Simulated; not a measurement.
# The substitutional impurity I_O in SrO (Fm-3m) at charge 0, part 2 of 2

How does the lattice of SrO (Fm-3m) respond to I_O at charge 0, and which states lie at the filling edge? The model is a cell of 54 host atoms with 1 O taken out and 1 I put in.

Plane-wave PAW DFT, r2SCAN; relaxation and single points of a defect supercell.

So far: Starting point; Geometry, r2SCAN.

## (2) Geometry, r2SCAN (continued)

Level of this step: plane-wave PAW DFT, r2SCAN; relaxation of all atoms of a defect supercell; PAW set soft_1.

The steps of the relaxation:

```csv
step,energy less that of the first step (eV),largest force component (eV/Å)
1,0.0000,8.0529
2,-4.7922,2.7809
3,-6.2869,0.4823
4,-6.3805,0.1172
5,-6.3853,0.0293
6,-6.3860,0.0098
7,-6.3862,0.0069
8,-6.3863,0.0076
9,-6.3858,0.0451
10,-6.3867,0.0133
11,-6.3873,0.0219
12,-6.3808,0.0750
13,-6.3879,0.0191
14,-6.3870,0.0357
15,-6.3887,0.0156
```

Relaxation steps 9, 12, 14 were tried and not accepted.

The atoms that moved most (Å, from the sites as typed, ahead of the random displacement):

```csv
atom,dx,dy,dz,length
Sr49,-0.011,0.001,0.327,0.327
Sr27,-0.001,0.010,-0.327,0.327
Sr33,0.325,-0.007,0.001,0.325
Sr43,-0.325,-0.003,0.010,0.325
Sr31,0.006,-0.324,-0.002,0.325
Sr45,0.003,0.324,-0.009,0.324
O2,0.006,-0.007,0.082,0.083
O30,0.008,-0.006,-0.082,0.082
```

The largest force component ends at 0.0156 eV/Å, within the tolerance of 0.02 eV/Å. The energy fell by 6.39 eV, counted from the randomly displaced start.

Neighbours of I52 at the end:

| atom | distance (Å) |
| --- | --- |
| Sr31 | 2.904 |
| Sr45 | 2.905 |
| Sr33 | 2.905 |
| Sr43 | 2.905 |
| Sr27 | 2.907 |
| Sr49 | 2.907 |
| O22 | 3.664 |
| O14 | 3.664 |
| O48 | 3.665 |
| O40 | 3.665 |
| O46 | 3.665 |
| O34 | 3.665 |
| O16 | 3.666 |
| O50 | 3.668 |
| O54 | 3.668 |
| O10 | 3.672 |

## (3) Single point

The relaxed structure is kept and the sampling changed to a 2×2×2 shifted mesh. This run also reports how far each state near the gap is spread, and the spin density at the nuclei.

The sampling is now a 2×2×2 shifted mesh.

File q0_M1.point/input.yaml:

```yaml
crystal:
  checkpoint: "../q0_M1.relax.run"
  host: checkpoint
basis:
  ecutwfc: 500
  xc_grid: 2
hamiltonian:
  xc: r2scan
  pseudopotentials: { kind: paw, paw: { folder: soft_1 } }
kpoints:
  mp_grid: { grid: [2, 2, 2], shift: [0.5, 0.5, 0.5] }
magnetization:
  spin_polarized: true
  initial_magnetization: 1
  spin_locking: { lock_magnetization: hard }
scf:
  occupations: { method: fermi_dirac, width: 0.01 }
  max_iter: 100
output:
  forces: true
  eigenvalues: true
  charged_corrections:
    epsilon: 3.86
    static_epsilon: 21.43
    defect_position: [0.666667, 0.666667, 0.333333]
  eigenstates: { localisation: true }
  populations: true
  efg: {}
checkpoint:
  read: "../q0_M1.relax.run"
  write: "../q0_M1.point.run"
  compress: false
  write_wavefunctions: false
  write_every: 100000
```

Command:

```console
$ dft run input.yaml --threads 4 --pin off --max-ram 15073MiB --backend cpu --events-out ev --progress --plain --runs-dir out
```

Numbers of over 12 decimals in the logs are rounded to 6 here.

The log of the run:

```text
[...]
crystal.checkpoint: the structure is that of <dir>, a `relax` run, at its step 15: its result, under r2scan at a charge of 0 e; 54 atoms read, 0 with a starting moment; crystal.structure_sha256 for this input is
Sr, I: output.efg is read without spin–orbit coupling, which moves field gradients at and beside such atoms by some per cent and up to a factor of two; PAW files take it under magnetization.noncollinear and magnetization.spin_orbit
[...]
Crystal: 54 atoms, lattice volume = 927.516 Å³
Basis set: ecut = 500 eV, 23505 PW (Γ), exchange–correlation on 160×160×160 points (8 copies of the dense FFT grid, shifted against one another)
Bands: 276, of which v1, the nominal top of the filled ones, is band 222 counted from 1 (221 counted from 0)
Symmetry: 1 space group operations
[...]
k-points: 4 of 8 (time reversal used)
[...]
Stability of the state it starts from, as read at its close in the collinear treatment: not read, because the mixer in use, unlike msr1, does not test its closes by its own steps (another_mixer); its run was given moments
Starting moments: Σ|m| = 1 μB on 54 of 54 sites; this step starts from the density that it was given
[...]
SCF iter  10: F=-118385.319369 eV  HF=-118385.319369 eV  |F-HF|=2.58e-9  |Δ(HF+E_count)|=   3.23e-8  Δρ=7.09e-7 (↑7.09e-7 ↓7.07e-7)  dr2=8.18e-9  dr2_τ=2.47e-10  dr2_m=4.79e-11  M=1.000 μB ∫|m|=1.129 μB  ethr=8.99e-12  ⟨swp⟩=3.8  Hψ=5979  notcnv=0
SCF 1 converged in 10 iterations: F = -118385.319369 eV  dr2 = 8.18e-9
[...]
this state was not tested for a lower state beside it, because the mixer in use, unlike msr1, does not test its closes by its own steps (another_mixer; see scf.mixing.algorithm and scf.lower_state_search)
SCF converged after 10 iterations
Magnetization: 1.0000 μB (222.0000 up, 221.0000 down)
Absolute magnetization: 1.1244 μB (∫|ρ↑−ρ↓|, with the PAW one-centre terms)
[...]
Per-site moments (μB) at R_I (Å): [(0.00935497, 1.053801), (-0.00128402, 0.963194), (0.00936087, 1.053891), [... 51 left out ...]
Free energy (F): -118385.319369 eV
[...]
Internal energy: -118385.317355 eV  (E = F + TS)
E sigma→0 (E₀):  -118385.318362 eV
Entropy (-TS):   -0.002014 eV (-0.037 meV/atom)
Fermi energy:    11.885197 (↑ 11.967662, ↓ 9.820334) eV
[...]
--- Forces (eV/Å), atoms counted from 1 ---
  atom   1  Sr     0.01116124    -0.07346335     0.03275422
  atom   2  O     -0.02769833     0.03177538    -0.02365501
  [... 11 atoms left out ...]
  atom  14  O     -0.00437746    -0.00985977     0.01790786
  [... 12 atoms left out ...]
  atom  27  Sr     0.01560581    -0.06643790     0.07891536
  [... 3 atoms left out ...]
  atom  31  Sr    -0.04837063     0.02228621     0.02391982
  [... 1 atom left out ...]
  atom  33  Sr    -0.04080650     0.04824640    -0.01636834
  [... 9 atoms left out ...]
  atom  43  Sr     0.04012414     0.03212627    -0.06929862
  [... 1 atom left out ...]
  atom  45  Sr    -0.03160024    -0.02374027     0.06445935
  atom  46  O      0.01570905     0.02236950    -0.05839844
  [... 1 atom left out ...]
  atom  48  O      0.01278980     0.00194097    -0.02196476
  atom  49  Sr     0.07067007    -0.01958848    -0.08129834
  [... 2 atoms left out ...]
  atom  52  I      0.00002345     0.00086721     0.00055634
  [... 2 atoms left out ...]
  max |Σ_I F_I| component: 6.60e-3 eV/Å
--- PAW observables at the nuclei: V_zz in 10²¹ V/m², potentials from the cell's mean, atoms counted from 1 ---
  [... 26 lines on atoms farther from the defect left out ...]
  atom  14  O  V_zz =    +0.341817   η = 0.0989   by run symmetry: allowed
            electrostatic potential = -626.333969 V   contact ρ = 2155.791683 e/Å³   contact ρ_s (e/Å³): all electrons -0.006696, valence -0.011993
  [... 24 lines on atoms farther from the defect left out ...]
  atom  27  Sr V_zz =    -4.841632   η = 0.0370   by run symmetry: allowed
[...]
atom  31  Sr V_zz =    -4.722494   η = 0.0366   by run symmetry: allowed
[...]
atom  33  Sr V_zz =    -4.764103   η = 0.0292   by run symmetry: allowed
[...]
atom  43  Sr V_zz =    -4.768295   η = 0.0865   by run symmetry: allowed
[...]
atom  45  Sr V_zz =    -4.724454   η = 0.0809   by run symmetry: allowed
[...]
atom  46  O  V_zz =    +0.421443   η = 0.3572   by run symmetry: allowed
[...]
atom  48  O  V_zz =    +0.343394   η = 0.1146   by run symmetry: allowed
[...]
atom  49  Sr V_zz =    -4.844922   η = 0.0561   by run symmetry: allowed
[...]
atom  52  I  V_zz =    +0.215080   η = 0.8388   by run symmetry: allowed
[...]
--- Band table (eV; the first three rows and the last of 8) ---
[...]
[... further k-points left out ...]
--- Löwdin populations: 54 sites ---
  site symbol       q [e]    m [muB]
     0     Sr      8.3282     0.0010
     1      O      7.3850    -0.0018
  [... 11 atoms left out ...]
    13      O      7.3723    -0.0021
  [... 12 atoms left out ...]
    26     Sr      8.3296     0.0011
  [... 3 atoms left out ...]
    30     Sr      8.3296     0.0010
  [... 1 atom left out ...]
    32     Sr      8.3296     0.0010
  [... 9 atoms left out ...]
    42     Sr      8.3296     0.0010
  [... 1 atom left out ...]
    44     Sr      8.3296     0.0010
    45      O      7.3704    -0.0017
  [... 1 atom left out ...]
    47      O      7.3723    -0.0021
    48     Sr      8.3296     0.0011
  [... 2 atoms left out ...]
    51      I     17.5620    -0.0020
  [... 2 atoms left out ...]
  spilling = 0.019885 (of n_electrons = 443.000000)
```

The job ended after 2 min (4 threads of Intel Xeon 6975P-C (Granite Rapids), shared host; peak memory 6.7 GiB; 7.7 min of CPU time).

Reading the cycles: dr2 is the Hartree energy of the density residual (eV), the measure of convergence; HF is the Harris–Foulkes estimate of the energy, which meets the free energy F at convergence.

Under r2SCAN at a 2×2×2 shifted mesh the largest force component on this structure is 0.09 eV/Å.

From eigenstates.tsv, first k-point; energies on the run's zero. The participation number counts the atoms that a state is spread over, of 54; bands count from 0.

```csv
spin,band,energy (eV),occupation,participation,largest share on,share
down,215,7.725,1.00,21.0,O18,0.08
down,216,7.735,1.00,19.4,O42,0.08
down,217,7.743,1.00,20.6,O6,0.09
down,218,7.747,1.00,19.9,O6,0.09
down,219,7.822,1.00,20.6,O42,0.07
down,220,7.823,1.00,20.5,O18,0.07
down,221,12.003,0.00,48.0,Sr27,0.03
down,222,12.028,0.00,48.4,Sr31,0.03
down,223,12.139,0.00,44.3,I52,0.06
down,224,12.454,0.00,45.7,I52,0.04
down,225,12.470,0.00,45.9,I52,0.04
up,216,7.735,1.00,19.4,O42,0.08
up,217,7.744,1.00,20.6,O6,0.09
up,218,7.748,1.00,19.9,O6,0.09
up,219,7.823,1.00,20.6,O42,0.07
up,220,7.824,1.00,20.6,O18,0.07
up,221,11.949,0.86,47.9,Sr27,0.03
up,222,11.986,0.14,48.3,I52,0.03
up,223,12.097,0.00,44.0,I52,0.06
up,224,12.400,0.00,45.6,I52,0.04
up,225,12.426,0.00,45.8,I52,0.04
up,226,12.734,0.00,47.0,Sr29,0.03
```

Valence electrons by atom (Löwdin), nearest atoms first, with the excess over far atoms of the same element, which can also hold differences between inequivalent host sites (the log counts sites from 0):

```csv
atom,distance from the centre (Å),electrons,excess
I52,0.00,17.562,-
Sr43,2.90,8.330,0.002
Sr45,2.90,8.330,0.002
Sr31,2.91,8.330,0.002
Sr49,2.91,8.330,0.002
Sr33,2.91,8.330,0.002
Sr27,2.91,8.330,0.002
O14,3.66,7.372,-0.005
```

The atoms' spheres hold 0.22 of the 1 μB, none over 0.01 μB.

Isotropic hyperfine couplings from the contact spin densities (Fermi contact term with core polarisation, no dipolar part), the largest:

| atom | isotope | distance from the centre (Å) | contact spin density (e/Å³) | A (MHz) |
| --- | --- | --- | --- | --- |
| I52 | 127I | 0.00 | -0.391 | -52.2 |
| Sr49 | 87Sr | 2.91 | -0.0855 | 2.5 |
| Sr27 | 87Sr | 2.91 | -0.0854 | 2.5 |
| Sr33 | 87Sr | 2.91 | -0.0842 | 2.4 |
| Sr43 | 87Sr | 2.90 | -0.0841 | 2.4 |
| Sr31 | 87Sr | 2.91 | -0.0838 | 2.4 |
| Sr45 | 87Sr | 2.90 | -0.0838 | 2.4 |
| Sr21 | 87Sr | 5.77 | -0.0743 | 2.1 |
| Sr13 | 87Sr | 5.76 | -0.0742 | 2.1 |
| Sr47 | 87Sr | 5.76 | -0.0735 | 2.1 |

From the caveats of place-levels on the r2SCAN run of this state at a 2×2×2 shifted mesh, each cut to its opening words:

- charge 0 (1 μB): its alignment with the host at atomic sites is doubtful: the cell is too small to show whether the defect's potential has decayed: take a larger one
- charge 0 (1 μB): its moments are held at its close (magnetization.spin_locking), by a field of 0.073 eV a Bohr magneton, and its energy and levels are of the state that this [...]
- charge 0 (1 μB): flagged: stability check not made

## (4) Outcome

| Item | Value |
| --- | --- |
| charge | 0 |
| total moment | 1.00 μB, locked in the input |
| energy gained in the first finished relaxation of this state as set up | 6.39 eV, from the randomly displaced start |
| largest displacement from the ideal sites | 0.33 Å |
| neighbours of I52 | Sr 2.90, Sr 2.90, Sr 2.91, Sr 2.91, Sr 2.91, Sr 2.91 Å |
| move of I52 off its site | 0.00 Å |
| states at the filling edge | filled in part |

In words: At charge 0 the cell relaxes by 6.39 eV from its start (a figure that depends in part on that start) in its first finished relaxation; after the last one (r2SCAN) atoms stand up to 0.33 Å from the ideal sites. place-levels (r2SCAN) holds charge 0 at 1 μB, and puts (+1/0) at 3.82 eV and (0/−1) at 3.85 eV (with band filling) above the valence top, with a gap of 3.80 eV. The energy fell by 6.389 eV from the randomly displaced start; against the sites as typed, Sr49 ends farthest off, by 0.33 Å. Under r2SCAN at a 2×2×2 shifted mesh, some levels at the filling edge are filled in part, under a smearing of 0.01 eV. Under r2SCAN the spin or a carrier reads as spread out; as far as it is, those hyperfine couplings shrink as the cell grows and aren't those of a centre alone. Limits: r2SCAN makes the gap too small and tends to spread out bound carriers; spin–orbit coupling, which can matter with heavy atoms, is left out.

[Logs are printed without paths, hosts, clocks, repeated set-up lines and the standing remarks that a program may print on its own settings, such as how far it seeks lower states.]

[Hosts, paths, dates, database ids (printed as entryN), source tags and the programs' standing remarks are cut or masked in the printed files.]

[A defect's name tells the site on which it was built; relaxed atoms can leave that site.]

[For some hosts the program warned that the k-mesh of the response run may be too coarse for force constants and the static dielectric constant; such warnings are not shown here.]
